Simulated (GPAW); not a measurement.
# Optical response of AlN, part 2 of 2

Aim: the dielectric function of AlN, and the optical constants that follow from it. The cell comes from an older database entry, whose edges can differ from later determinations, mostly by under a per cent.

GPAW 26.7.0; DFT, PBE, plane-wave PAW (GPAW data sets), scalar-relativistic, RPA, optical limit.

So far. Step 2 (Ground state): There is a gap, 4.17 eV on this mesh (points off the mesh can give less), so no carriers' term is needed.

The database entry behind the starting cell differs from later determinations by our own check (inner coordinate u about 0.002 short), so it need not match the best structure at ambient conditions.

### Step 4. Dielectric function, RPA (continued)

The reflectivity at normal incidence has structure finer than the step of the table below, so its rows give means over 0.25 eV, whole bins alone (the curve runs from 0 to 14.0 eV). Peaks (eV: height): E ∥ x 8.026: 35.2, 8.641: 34.1, 10.955: 26.4, 12.668: 30.1, 13.339: 34.7; E ∥ z 6.985: 35.2, 9.416: 28.7, 10.377: 29.4, 12.668: 33.2, 13.339: 39.7.

Table of reflectivity at normal incidence by photon energy; means over each step:

```csv
photon energy (eV),E ∥ x (%),E ∥ z (%)
0.25,12.1,12.8
0.50,12.1,12.9
0.75,12.2,12.9
1.00,12.2,13.0
1.25,12.3,13.1
1.50,12.5,13.2
1.75,12.6,13.4
2.00,12.8,13.6
2.25,13.0,13.8
2.50,13.2,14.1
2.75,13.5,14.4
3.00,13.8,14.8
3.25,14.2,15.3
3.50,14.7,15.8
3.75,15.2,16.5
4.00,15.9,17.4
4.25,16.8,18.0
4.50,17.4,19.3
4.75,18.6,18.5
5.00,18.8,20.3
5.25,19.4,22.3
5.50,19.6,22.4
5.75,22.0,25.1
6.00,23.5,28.0
6.25,23.9,28.0
6.50,26.5,31.9
6.75,28.0,34.0
7.00,27.6,34.9
7.25,28.0,32.9
7.50,29.6,31.7
7.75,32.0,32.0
8.00,34.2,30.1
8.25,28.7,23.7
8.50,30.7,20.2
8.75,32.0,17.7
9.00,29.6,17.1
9.25,23.9,22.3
9.50,23.2,27.8
9.75,22.1,26.5
10.00,21.1,26.0
10.25,20.8,26.5
10.50,19.3,26.1
10.75,22.4,24.1
11.00,25.0,20.8
11.25,20.0,16.9
11.50,20.8,19.2
11.75,22.1,23.3
12.00,23.1,26.5
12.25,23.3,28.8
12.50,27.2,31.7
12.75,28.7,30.9
13.00,27.8,27.9
13.25,33.2,36.2
13.50,31.3,37.3
13.75,32.6,36.1
```

The loss function −Im 1/ε at q → 0 has structure finer than the step of the table below, so its rows give means over 0.5 eV, whole bins alone (the curve runs from 0 to 14.0 eV). Peaks (eV: height): E ∥ x 9.96: 0.261, 11.18: 0.295, 12.83: 0.265, 13.51: 0.289; E ∥ z 8.21: 0.267, 11.10: 0.322, 12.83: 0.291.

Values under the direct gap are tails of Lorentzian lines. The loss function −Im 1/ε at q → 0 by energy loss; means over each step:

| energy loss (eV) | E ∥ x | E ∥ z |
| --- | --- | --- |
| 0.5 | 3.0e-4 | 3.2e-4 |
| 1.0 | 6.1e-4 | 6.5e-4 |
| 1.5 | 9.4e-4 | 9.9e-4 |
| 2.0 | 0.00130 | 0.00138 |
| 2.5 | 0.00171 | 0.00182 |
| 3.0 | 0.00221 | 0.00238 |
| 3.5 | 0.00293 | 0.00328 |
| 4.0 | 0.00495 | 0.00743 |
| 4.5 | 0.0119 | 0.0186 |
| 5.0 | 0.0249 | 0.0165 |
| 5.5 | 0.0280 | 0.0280 |
| 6.0 | 0.0397 | 0.0417 |
| 6.5 | 0.0517 | 0.0572 |
| 7.0 | 0.0791 | 0.0956 |
| 7.5 | 0.0904 | 0.135 |
| 8.0 | 0.126 | 0.198 |
| 8.5 | 0.150 | 0.244 |
| 9.0 | 0.215 | 0.186 |
| 9.5 | 0.243 | 0.162 |
| 10.0 | 0.250 | 0.208 |
| 10.5 | 0.240 | 0.245 |
| 11.0 | 0.248 | 0.303 |
| 11.5 | 0.250 | 0.229 |
| 12.0 | 0.241 | 0.206 |
| 12.5 | 0.223 | 0.223 |
| 13.0 | 0.241 | 0.252 |
| 13.5 | 0.265 | 0.258 |

The Im ε, E ∥ x has structure finer than the step of the table below, so its rows give means over 0.5 eV, whole bins alone (the curve runs from 0 to 14.0 eV). Peaks (eV: height): without local fields 7.97: 9.27, 8.52: 7.85, 10.81: 6.76, 12.42: 5.54; with local fields 7.97: 8.40, 8.58: 7.05, 10.88: 4.61, 12.59: 4.65.

Values under the direct gap are tails of Lorentzian lines. Table of Im ε, E ∥ x by photon energy; means over each step:

```
photon energy (eV)  without local fields  with local fields
               0.5               0.00599            0.00552
               1.0                0.0123             0.0114
               1.5                0.0194             0.0180
               2.0                0.0279             0.0259
               2.5                0.0387             0.0360
               3.0                0.0538             0.0504
               3.5                0.0783             0.0743
               4.0                 0.151              0.148
               4.5                 0.419              0.429
               5.0                 0.998               1.04
               5.5                  1.21               1.25
               6.0                  2.51               2.51
               6.5                  4.43               4.22
               7.0                  6.64               6.00
               7.5                  7.85               6.95
               8.0                  8.15               7.43
               8.5                  6.98               6.23
               9.0                  5.07               4.71
               9.5                  4.43               3.89
              10.0                  4.58               3.68
              10.5                  5.15               3.62
              11.0                  5.45               3.93
              11.5                  5.02               3.60
              12.0                  5.19               3.92
              12.5                  5.22               4.39
              13.0                  4.45               4.15
              13.5                  3.42               3.61
```

Optical constants at common wavelengths, from n + ik = √ε:

| wavelength (nm) | n x | k x | R (%) x | 1/α x | n z | k z | R (%) z | 1/α z |
| --- | --- | --- | --- | --- | --- | --- | --- | --- |
| 1550 | 2.07 | 0.002 | 12.2 | 57 µm | 2.12 | 0.002 | 12.9 | 50 µm |
| 1064 | 2.08 | 0.003 | 12.3 | 26 µm | 2.13 | 0.004 | 13.1 | 23 µm |
| 800 | 2.09 | 0.004 | 12.5 | 14 µm | 2.15 | 0.005 | 13.3 | 13 µm |
| 633 | 2.11 | 0.006 | 12.7 | 8.5 µm | 2.17 | 0.007 | 13.6 | 7.4 µm |
| 532 | 2.13 | 0.008 | 13.1 | 5.6 µm | 2.19 | 0.009 | 13.9 | 4.9 µm |
| 405 | 2.19 | 0.012 | 13.9 | 2.7 µm | 2.26 | 0.014 | 14.9 | 2.3 µm |
| 248 | 2.51 | 0.163 | 18.6 | 121 nm | 2.63 | 0.114 | 20.3 | 172 nm |

Below the direct gap, k and the depth come from the tails of the Lorentzian lines, not from transitions.

Rows near the edge hang on the gap, which this functional as a rule makes too small, and phonon-assisted absorption is left out.

At 1064 nm the birefringence n(z) − n(x) is +0.051: the crystal is uniaxial positive at this level.

### Step 5. Results

```json
{"electronic dielectric constant ε∞, mean over x, y and z (by symmetry where fewer were run) (RPA)": "4.33", "main peak of Im epsilon, first axis": "7.95 eV"}
```

In words: At this level (PBE, RPA) AlN has a mean ε∞ = 4.33 and n = 2.07 at 1550 nm (E ∥ x), and Im ε peaks at 8.0 eV (E ∥ x). On the mesh the gap is 4.17 eV and the least direct gap 4.17 eV. Local fields change the static value along x from 4.56 to 4.27 (-6 %). Distinct maxima of Im ε, read by a parabola through the highest points, lie at 7.19 eV (6.6), 7.95 eV (8.4), 8.57 eV (7.1) and 12.55 eV (4.7) for E ∥ x. The static values by axis are 4.27 (x), 4.47 (z). At 1064 nm the birefringence n(z) − n(x) is +0.051: the crystal is uniaxial positive at this level. Excitons and phonon-assisted transitions are missing; PBE gaps are as a rule too small, which pulls the onset down and ε∞ up. The sum runs over mesh points, so small or evenly spaced maxima can still be ripples of the mesh.

What the underlying runs cost (GPAW, PBE, AlN, 4 atoms, cutoff 550 eV), all on 1 thread of Arm Neoverse V1, shared host:

| run | k-mesh | local-field cutoff | wall time |
| --- | --- | --- | --- |
| SCF | 9×9×5 | – | 16 s |
| states at fixed density | 12×12×6 | – | 2.2 min |
| dielectric function | 12×12×6 | 50 eV | 13 s |

Each time is that of one step. Some steps read the files of earlier runs, which need not all be listed here.

[Machine, clock and banner lines and Python warnings are left out of the logs.]

[Logs are printed without paths, hosts, clocks, repeated set-up lines and the standing remarks that a program may print on its own settings, such as how far it seeks lower states.]

[Hosts, paths, dates, database ids (printed as entryN), source tags and the programs' standing remarks are cut or masked in the printed files.]
